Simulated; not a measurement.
# Angle-resolved view of trilayer SnO, part 2 of 4

Aim: the bands that angle-resolved photoemission would see on trilayer SnO, and the vacuum level.

DFT, PBEsol, plane-wave PAW, default files, scalar-relativistic (the session's first sound run).

So far, gap on the k-mesh (eV): step 2 (relaxation) 0.501.

### Step 3. Layer-resolved bands, DOS and potential

This is the main run. States are solved along the surface zone's path and weighed by where they lie along the normal, since photoemission sees the top layers.

The input, input.yaml:

```yaml
crystal:
  lattice:
    - [3.8712032019, 0.0, 0.0]
    - [0.001250165, 3.8712030001, 0.0]
    - [0.0, 0.0, 27.5496638434]
  atoms:
    - { symbol: Sn, position: [0.7543309586, 0.7543309586, 0.7049354092] }
    - { symbol: O, position: [0.2541535166, 0.7541157975, 0.6639553512] }
    - { symbol: O, position: [0.7541157975, 0.2541535166, 0.6639553512] }
    - { symbol: Sn, position: [0.254436492, 0.254436492, 0.6228980062] }
    - { symbol: Sn, position: [0.7540526425, 0.7540526425, 0.5405829888] }
    - { symbol: O, position: [0.7543075927, 0.2543075927, 0.5] }
    - { symbol: O, position: [0.2543075927, 0.7543075927, 0.5] }
    - { symbol: Sn, position: [0.2540526425, 0.2540526425, 0.4594170112] }
    - { symbol: Sn, position: [0.754436492, 0.754436492, 0.3771019938] }
    - { symbol: O, position: [0.2541157975, 0.7541535166, 0.3360446488] }
    - { symbol: O, position: [0.7541535166, 0.2541157975, 0.3360446488] }
    - { symbol: Sn, position: [0.2543309586, 0.2543309586, 0.2950645908] }
kpoints:
  mp_grid: { grid: [10, 10, 1] }
scf:
  occupations: { method: fermi_dirac, width: 0.05 }
  n_extra_bands: 13
hamiltonian:
  xc: pbesol
  pseudopotentials: { kind: paw }
output:
  forces: true
  write_potential: true
  volumetric_format: []
  dos:
    projected: true
    de: 0.05
    e_range: [-30, 12]
    method: { smearing: { sigma: 0.15, scheme: gaussian } }
  eigenstates:
    kpoints:
      - [0.5, 0.5, 0.0]
      - [0.46428571, 0.46428571, 0.0]
      - [0.42857143, 0.42857143, 0.0]
      - [0.39285714, 0.39285714, 0.0]
      - [0.35714286, 0.35714286, 0.0]
      - [0.32142857, 0.32142857, 0.0]
      # [... 26 more points ...]
      - [0.5, 0.4, 0.0]
      - [0.5, 0.45, 0.0]
    e_range: [-8.0, 4.0]
    unfold:
      supercell_matrix: [[1, 0, 0], [0, 1, 0], [0, 0, 1]]
      layers:
        axis: 3
        edges: [0.149872, 0.41826, 0.41836, 0.58164, 0.58174, 0.850127]
```

Launch:

```
> dft run input.yaml --threads 4 --pin off --max-ram 14336MiB --backend cpu --events-out ev --progress --plain --runs-dir out
```

Numbers of over 12 decimals in the logs are rounded to 6 here.

Output:

```text
[...]
Crystal: 12 atoms, lattice volume = 412.865 Å³
Basis set: ecut = 420 eV, 8157 PW (Γ), exchange–correlation on 54×54×384 points (8 copies of the dense FFT grid, shifted against one another)
Bands: 73, of which v1, the nominal top of the filled ones, is band 60 counted from 1 (59 counted from 0)
Symmetry: 4 space group operations
[...]
k-points: 31 of 100 (time reversal used)
[...]
SCF iter   1: F=—  HF=-39063.920373 eV  |F-HF|=—  |Δ(HF+E_count)|=         —  Δρ=1.04e-2  dr2=4.20e-1  ethr=1.77e-3  ⟨swp⟩=7.3  Hψ=9127  notcnv=0  defer=4
[...]
SCF iter   9: F=-39063.834739 eV  HF=-39063.834739 eV  |F-HF|=2.33e-8  |Δ(HF+E_count)|=   3.84e-7  Δρ=2.80e-6  dr2=3.00e-8  ethr=8.33e-11  ⟨swp⟩=20.8  Hψ=20459  notcnv=0
SCF 1 converged in 9 iterations: F = -39063.834739 eV  dr2 = 3.00e-8
[...]
NSCF: frozen V_eff on 34 k-points
[...]
SCF converged after 9 iterations
Free energy (F): -39063.834739 eV
[...]
Internal energy: -39063.834380 eV  (E = F + TS)
E sigma→0 (E₀):  -39063.834559 eV
Entropy (-TS):   -0.000359 eV (-0.030 meV/atom)
Fermi energy:    2.938565 eV
[...]
--- Forces (eV/Å), atoms counted from 1 ---
  atom   1  Sn    -0.00187339    -0.00187278     0.08430342
  atom   2  O      0.00204794     0.00367066     0.01719755
  atom   3  O      0.00367133     0.00204676     0.01719755
  atom   4  Sn    -0.00411099    -0.00410966     0.04450195
  atom   5  Sn     0.00333845     0.00333737     0.01595348
  atom   6  O     -0.00307355    -0.00307256     0.00000000
  atom   7  O     -0.00307355    -0.00307256     0.00000000
  atom   8  Sn     0.00333845     0.00333737    -0.01595348
  atom   9  Sn    -0.00411099    -0.00410966    -0.04450195
  atom  10  O      0.00367133     0.00204676    -0.01719755
  atom  11  O      0.00204794     0.00367066    -0.01719755
  atom  12  Sn    -0.00187339    -0.00187278    -0.08430342
  max |Σ_I F_I| component: 4.34e-7 eV/Å
--- Band table (eV; the first three rows and the last of 31) ---
  k-point 0: bands = [... 56 lower, -0.2551, 1.4038, 2.1781, 2.6075, 4.3281, 4.3500, 4.5521, 4.9107, ... 9 higher]
  k-point 1: bands = [... 56 lower, 0.2826, 1.4247, 2.2328, 2.6450, 4.5153, 4.5834, 4.7846, 5.0779, ... 9 higher]
  k-point 2: bands = [... 56 lower, 0.7499, 1.4638, 2.2076, 2.5366, 4.4236, 5.1537, 5.2212, 5.3122, ... 9 higher]
  k-point 30: bands = [... 56 lower, 0.7313, 0.7343, 1.2378, 1.2380, 3.1493, 3.1495, 4.1462, 4.1463, ... 9 higher]
```

Run time: 72 s. Hardware: 4 threads of Arm Neoverse V1, shared host; peak memory 1.6 GiB.

Numbers from this step:

```yaml
free_energy: -39063.8347 eV
energy_at_zero_smearing: -39063.8346 eV
fermi_energy: 2.939 eV
gap_on_the_k_mesh: 0.4941 eV
zero_of_energy: valence-band maximum
share_of_occupied_states_in_no_projected_shell: 0.0033 of the occupied states in the window
ionisation_potential_upper_face: 4.49 eV
ionisation_potential_lower_face: 4.49 eV
```

A(k,E), total over k along the path and E. Zero: valence-band maximum.

Ten even steps from '_' (0.1 eV⁻¹) to '@' (10.1 eV⁻¹), each cell a mean:
```
::::::....__....::++++--::::::::::::--==--::::::::::::==--::::::::::::
______....----------==----::..::----==::::::::::....::::----..________
______..--::::::......------::------....................::----..______
::::::::......______......::--::......______________________::::::::::
..........____________________________________________________::::....
::::..__________________________________________________________..::::
..__________________..................______________________________..
______________......................::::..____________________________
________....::::........__......__......::::........__________________
----::::----::::........................::--==------------::::::::----
++++====--::::::........__________............--------====++++++++++++
@@@@@@##**++==----::::::::......::..............::::::::::::--##@@@@@@
::::--==----::----====++**##%%##**==--::......__________..==##++--::::
______..----::::..::--++**********####++--..__________::**++::..______
________..::==::--==--::::......::::--==**++--......==**--..__________
..........::==**--......................::==******##++::..____........
========--::::::--::::::..........::::....::++%%@@##==--------========
--------::::......==++--..........::--++****==----==============------
____........::::--==--++**########****++==::....__....::::::....______
__________....::--::----------------------::..________________________
____________..--::::..________________....::--::......________________
__________..--..______......................::==****++::______________
```
Columns: k along the path (Å⁻¹) from 0 to 2.77; rows upwards: E (eV) from -7.42 to 3.25.

A(k,E), top over k along the path and E. Zero: valence-band maximum.

Values in eV⁻¹, 12 rows by 16 columns, each cell a mean:
```
0.71 0.60 0.68 0.98 1.67 1.11 0.66 0.89 1.32 1.17 0.91 0.74 0.99 0.93 0.74 0.71
0.46 0.75 0.87 0.60 0.47 1.04 1.18 1.13 0.63 0.42 0.51 0.62 0.65 0.92 0.74 0.46
0.58 0.50 0.22 0.11 0.13 0.17 0.27 0.20 0.14 0.10 0.08 0.08 0.09 0.15 0.52 0.58
0.37 0.15 0.11 0.14 0.29 0.36 0.34 0.36 0.30 0.13 0.08 0.08 0.08 0.09 0.14 0.37
0.30 0.30 0.50 0.67 0.58 0.52 0.54 0.52 0.58 0.73 0.49 0.40 0.32 0.24 0.24 0.29
1.69 1.42 1.06 0.75 0.58 0.42 0.38 0.41 0.56 0.68 1.14 1.30 1.43 1.55 1.55 1.69
2.08 2.10 1.52 1.31 1.29 1.43 1.56 1.37 0.83 0.60 0.49 0.46 0.49 1.11 2.12 2.08
0.25 0.45 1.00 0.79 1.21 1.55 1.70 1.71 1.85 1.39 0.43 0.32 1.22 1.26 0.36 0.25
0.74 0.72 1.03 1.50 0.66 0.59 0.53 0.58 0.48 0.95 2.06 2.32 1.21 0.53 0.61 0.73
1.24 1.17 0.76 0.60 1.39 1.11 0.71 0.89 1.50 1.68 1.60 1.47 1.51 1.43 1.35 1.25
0.13 0.23 0.52 0.99 1.24 1.45 1.70 1.61 1.32 1.11 0.48 0.28 0.30 0.24 0.16 0.13
0.04 0.05 0.37 0.72 0.39 0.36 0.38 0.37 0.34 0.44 1.20 1.52 0.80 0.05 0.05 0.04
```
Columns: k along the path (Å⁻¹) from 0 to 2.77; rows upwards: E (eV) from -7.42 to 3.25.

A(k,E), middle over k along the path and E. Zero: valence-band maximum.

Values in eV⁻¹, 12 rows by 16 columns, each cell a mean:
```
0.31 0.36 0.68 0.94 1.56 1.27 1.08 1.14 1.08 0.72 0.74 0.70 1.22 1.00 0.41 0.31
0.35 0.66 0.93 0.83 0.62 0.91 0.84 0.92 0.70 0.47 0.17 0.10 0.15 0.79 0.66 0.35
0.70 0.79 0.34 0.13 0.16 0.18 0.24 0.20 0.17 0.10 0.06 0.05 0.06 0.16 0.80 0.70
0.64 0.20 0.11 0.17 0.45 0.56 0.55 0.56 0.46 0.15 0.07 0.06 0.06 0.08 0.17 0.63
0.24 0.23 0.41 0.67 0.55 0.41 0.40 0.41 0.56 0.81 0.38 0.25 0.19 0.15 0.17 0.23
1.23 1.05 0.93 0.67 0.49 0.37 0.35 0.36 0.44 0.52 1.08 1.20 1.33 1.42 1.23 1.24
2.55 2.45 1.60 1.20 1.11 1.20 1.29 1.09 0.62 0.54 0.61 0.66 0.66 1.18 2.42 2.55
0.29 0.52 1.05 0.85 1.24 1.69 2.01 1.95 1.95 1.32 0.39 0.29 1.08 1.38 0.44 0.29
0.67 0.63 0.97 1.48 0.73 0.67 0.39 0.58 0.58 1.10 1.90 2.16 1.33 0.56 0.59 0.67
1.29 1.16 0.78 0.71 1.46 0.82 0.55 0.62 1.20 1.61 1.76 1.63 1.43 1.30 1.32 1.29
0.16 0.35 0.59 0.79 1.04 1.61 1.83 1.79 1.50 1.06 0.45 0.30 0.41 0.38 0.23 0.16
0.05 0.06 0.31 0.83 0.53 0.41 0.42 0.41 0.40 0.57 1.12 1.33 0.58 0.06 0.05 0.05
```
Columns: k along the path (Å⁻¹) from 0 to 2.77; rows upwards: E (eV) from -7.42 to 3.25.

Peaks of A(k,E) at the labelled points: for each region the eleven nearest the zero at most, each over 6 % of that point's highest, and the highest may be left out; weight and spread sum the levels within three half widths or 0.3 eV, so near peaks share levels. Peaks of the spectral function, the first 40 of 64 rows:

```csv
point,weight on,E (eV),A (1/eV),weight near the peak,rms spread of levels (eV)
M,total,-4.88,5.734,6,0.212
M,total,-2.28,12.26,10,0.167
M,total,-1.44,4.366,4,0.253
M,total,0.5,3.465,2,0
M,total,1.48,3.445,2,0
M,total,3.18,3.746,4,0.243
M,top,-4.9,2.247,1.999,0.181
M,top,-2.24,4.006,3.208,0.162
M,top,-1.44,1.666,1.522,0.252
M,top,0.5,0.881,0.489,0
M,top,1.48,1.24,0.727,0
M,top,3.18,1.56,1.664,0.243
M,middle,-5.2,2.094,2.001,0.252
M,middle,-4.7,1.577,2.001,0.252
M,middle,-2.34,4.656,3.579,0.162
M,middle,-1.46,1.033,0.953,0.25
M,middle,0.5,1.699,1.019,0
M,middle,1.48,0.963,0.544,0
M,middle,3.18,0.624,0.671,0.243
Γ,total,-7.28,1.87,1,0
Γ,total,-5.86,10.26,7,0.068
Γ,total,-4.54,2.147,1,0
Γ,total,-2.98,12.72,10,0.116
Γ,total,-1.26,2.003,1,0
Γ,total,-0.46,2.162,2,0.215
Γ,total,-0.06,2.111,2,0.215
Γ,total,1.72,4.354,4,0.234
Γ,total,2.22,2.68,4,0.234
Γ,total,3.04,3.734,2,0.001
Γ,top,-7.28,0.613,0.329,0
Γ,top,-5.84,3.585,2.32,0.047
Γ,top,-4.54,0.825,0.403,0
Γ,top,-2.96,4.239,3.308,0.118
Γ,top,-1.26,0.683,0.339,0
Γ,top,-0.48,0.835,0.639,0.202
Γ,top,-0.08,0.545,0.639,0.202
Γ,top,1.74,1.608,1.489,0.221
Γ,top,3.04,0.925,0.461,0.001
Γ,middle,-7.28,0.644,0.343,0
Γ,middle,-5.94,3.362,2.36,0.076
```

The DOS has structure finer than the step of the table below, so its rows give means over 1 eV, whole bins alone (the curve runs from -23.5 to 4.76 eV). Peaks (eV: height): total -21.1: 150; O 2p -7.9: 3.12, -4.9: 6.25, -2.8: 7.09, -1.2: 3.74; Sn 5s -8.0: 3.35, -1.3: 2.63, 3.7: 0.916; Sn 5p 2.5: 4.83, 3.1: 4.85, 4.0: 4.50, 4.7: 4.32; O 2s -21.4: 3.21, -17.9: 6.26.

DOS against E, zero at the valence-band maximum; means over each step; values in states/eV/cell:

```csv
E (eV),total,O 2p,Sn 5s,Sn 5p,O 2s,Sn 4d
-23,0,0,0,0,0,0
-22,4.54,0.00207,0.00894,0.0581,0.483,3.98
-21,55.5,0.181,0.0383,0.130,0.706,54.4
-20,0.381,6.9e-4,0.0559,0.0527,0.251,0.0198
-19,3.49,0.0185,0.297,0.526,2.28,0.360
-18,6.55,0.0227,0.120,0.765,4.80,0.824
-17,1.58,0.00238,0.00325,0.0563,1.32,0.194
-16,0,0,0,0,0,0
-15,0,0,0,0,0,0
-14,0,0,0,0,0,0
-13,0,0,0,0,0,0
-12,0,0,0,0,0,0
-11,0,0,0,0,0,0
-10,0,0,0,0,0,0
-9,1.15,0.531,0.531,0.0808,0.00585,0.00378
-8,5.89,2.71,2.78,0.247,0.126,0.0169
-7,3.18,1.41,1.37,0.189,0.198,0.00746
-6,5.43,3.35,0.663,1.21,0.138,0.0299
-5,7.73,5.56,0.389,1.56,0.126,0.0370
-4,6.16,5.01,0.101,0.855,0.0895,0.0347
-3,7.33,6.01,0.278,0.860,0.0715,0.0342
-2,5.97,2.96,1.45,1.46,0.0345,0.0133
-1,4.37,1.72,1.32,1.26,0.0150,0.00490
0,0.813,0.322,0.339,0.111,0.00841,0.00137
1,0.488,0.0446,0.0252,0.335,0.0530,8.3e-4
2,4.32,0.538,0.314,2.83,0.376,0.00514
3,6.52,1.02,0.692,4.05,0.328,0.00754
4,6.10,1.01,0.525,3.76,0.165,0.00587
```

Simulated valence spectra by photon energy, shown to 13 eV, since a deeper line would dwarf them at some energies; the 100 % can be that line's tail at the edge; this run's widths, added to any smearing of the DOS itself: Gaussian 0.3 eV, Lorentzian 0.1 eV plus 0.05 an eV of depth. Table of intensity by binding energy, zero at the valence-band maximum; values in % of the maximum within 13 eV:

```csv
binding energy (eV),21.2 eV,100 eV,600 eV,1486.7 eV,9251.7 eV
-1.0,1.20,1.57,5.82,4.55,1.61
-0.5,1.85,2.23,7.11,5.77,2.82
0.0,7.86,8.25,19.8,18.9,18.7
0.5,16.1,16.3,34.2,33.5,33.7
1.0,32.4,30.7,57.3,56.1,54.6
1.5,50.6,47.3,94.1,94.6,95.1
2.0,52.9,49.6,83.0,78.5,75.1
2.5,91.4,90.9,83.3,55.8,40.3
3.0,95.7,95.9,77.5,44.0,23.2
3.5,89.8,89.5,74.2,41.9,19.0
4.0,82.6,82.5,70.4,40.0,17.4
4.5,85.9,85.0,78.2,48.4,24.4
5.0,92.4,90.6,90.9,60.9,35.0
5.5,82.7,81.0,89.7,63.9,39.7
6.0,58.0,58.5,78.8,60.8,43.1
6.5,31.1,34.5,64.4,53.9,44.8
7.0,26.1,32.4,69.0,60.5,57.0
7.5,33.7,41.8,87.6,80.0,82.9
8.0,38.3,46.6,96.5,90.7,98.1
8.5,29.0,34.1,74.2,69.9,73.6
9.0,10.6,13.1,36.3,32.3,26.7
9.5,4.00,5.94,23.9,19.5,10.1
10.0,2.27,4.15,21.8,17.2,6.02
10.5,1.54,3.51,22.2,17.2,4.52
11.0,1.14,3.27,23.5,18.0,3.86
11.5,-,3.24,25.4,19.4,3.58
12.0,-,3.35,28.0,21.2,3.53
12.5,-,3.57,31.2,23.6,3.63
```

Maxima picked by a test of local sharpness, so broad peaks and shoulders can be missing; peaks within 0.45 eV of a curve's cut are left out. Valence peaks, by row:

```csv
photon energy (eV),binding energy (eV),height (% of the maximum within 13 eV),main shell,its share (%)
21.2,8.017,38.44,O 2p,96.32
21.2,4.917,92.79,O 2p,90.78
21.2,2.767,100,O 2p,94.54
21.2,1.317,55.98,O 2p,78.35
100,21.12,407.4,Sn 4d,96.62
100,18.12,80.14,O 2s,70.24
100,7.967,46.74,O 2p,81.73
100,4.917,91.05,O 2p,94.69
100,2.767,100,O 2p,96.67
100,1.317,52.33,O 2p,87.32
600,21.12,5150,Sn 4d,98.98
600,7.967,96.81,Sn 5s,54.72
600,5.117,91.36,O 2p,42.29
600,2.367,83.67,O 2p,42.4
600,1.367,100,Sn 5s,46.88
1487,21.12,3942,Sn 4d,99.16
1487,8.017,90.93,Sn 5s,73.74
1487,5.667,64.76,Sn 5p,34.7
1487,1.367,100,Sn 5s,58.06
9252,21.12,402.4,Sn 4d,97.46
9252,18.27,68.25,O 2s,48.69
9252,8.017,98.44,Sn 5s,94.93
9252,5.917,43.38,Sn 5s,66.44
9252,1.367,100,Sn 5s,79.98
```

The planar mean, electrostatic potential oscillates, so the rows of the table below give means over windows of 1 Å about each position, cut where the curve ends. Its maxima inside the range that stand out by 2 % of the span (Å: eV): 8.2: -0.303, 10.3: -0.243, 11.5: 0.568, 12.6: -0.211, 14.9: -0.211, 16.1: 0.568, 17.2: -0.243, 19.4: -0.303. Its minima: 7.6: -1.65, 9.2: -8.17, 10.9: -1.76, 12.1: -1.72, 13.8: -8.36, 15.5: -1.72, 16.6: -1.76, 18.4: -8.17, 19.9: -1.65.

From the valence-band maximum. Table of planar mean, electrostatic potential by z; means over each step:

```csv
z (Å),"planar mean, electrostatic potential (eV)"
0,4.49
1,4.49
2,4.49
3,4.49
4,4.49
5,4.47
6,4.26
7,1.78
8,-1.01
9,-6.42
10,-2.93
11,-0.864
12,-0.822
13,-2.72
14,-6.72
15,-1.01
16,-0.423
17,-0.976
18,-6.23
19,-3.21
20,-0.549
21,3.56
22,4.42
23,4.48
24,4.49
25,4.49
26,4.49
27,4.49
```

The intensity has structure finer than the step of the table below, so its rows give means over 1 eV, whole bins alone (the curve runs from -23.5 to 1.46 eV). Peaks (eV: height): O K -2.8: 100.0; O K, E along x -2.7: 128; O K, E along y -2.7: 128; O K, E along z -4.8: 137, -1.3: 75.3.

Shapes are the site's partial DOS without matrix elements, which overweights lines from ligand s bands. The intensity by emission energy less the core level's binding energy, zero at the valence-band maximum; means over each step; values in % of the unpolarised maximum:

```csv
emission energy less the core level's binding energy (eV),O K,"O K, E along x","O K, E along y","O K, E along z"
-23,0.288,0.309,0.309,0.246
-22,0.789,0.854,0.854,0.657
-21,1.45,1.58,1.58,1.21
-20,0.679,0.756,0.756,0.526
-19,0.526,0.648,0.648,0.281
-18,0.511,0.642,0.642,0.248
-17,0.372,0.431,0.431,0.254
-16,0.339,0.365,0.365,0.285
-15,0.385,0.407,0.407,0.340
-14,0.475,0.501,0.501,0.421
-13,0.622,0.660,0.660,0.547
-12,0.879,0.941,0.941,0.755
-11,1.40,1.52,1.52,1.15
-10,2.96,3.32,3.32,2.23
-9,14.5,17.1,17.1,9.37
-8,36.9,42.4,42.4,25.8
-7,30.8,35.7,35.7,21.0
-6,56.7,57.9,57.9,54.4
-5,87.8,69.0,69.0,125
-4,87.4,76.6,76.6,109
-3,96.4,116,116,57.3
-2,57.9,64.7,64.7,44.5
-1,30.2,18.0,18.0,54.5
0,8.39,5.04,5.04,15.1
```

Sums over each group's atoms; left-over states aren't shared out by site. Site centres, by row:

```csv
group,element,shell,occupied states,centre of occupied part (eV),centre up to the window's top (eV)
layer 1,Sn,5s,1.69,-5.793,-4.817
layer 1,Sn,5p,1.48,-5.972,0.06099
layer 1,Sn,4d,9.995,-20.98,-20.98
layer 2,O,2s,3.552,-17.59,-15.84
layer 2,O,2p,9.938,-4.5,-3.789
layer 3,Sn,5s,1.592,-6.059,-4.507
layer 3,Sn,5p,1.615,-6.397,-1.479
layer 3,Sn,4d,9.994,-21.06,-21.05
middle,Sn,5s,3.175,-6.057,-4.543
middle,Sn,5p,3.208,-6.486,-1.556
middle,Sn,4d,19.99,-21.06,-21.05
middle,O,2s,3.547,-17.61,-16.06
middle,O,2p,9.932,-4.552,-3.884
other layers,Sn,5s,3.282,-5.922,-4.661
other layers,Sn,5p,3.096,-6.194,-0.6279
other layers,Sn,4d,19.99,-21.02,-21.01
other layers,O,2s,3.552,-17.59,-15.84
other layers,O,2p,9.938,-4.5,-3.789
```

(Part 2 of 4 ends here.)

[Logs are printed without paths, hosts, clocks, repeated set-up lines and the standing remarks that a program may print on its own settings, such as how far it seeks lower states.]

[Hosts, paths, dates, database ids (printed as entryN), source tags and the programs' standing remarks are cut or masked in the printed files.]

[Maps of the electrostatic potential energy from the program leave out the sawtooth potential of an applied field or a dipole correction, so their vacuum need not be flat; work functions include it.]
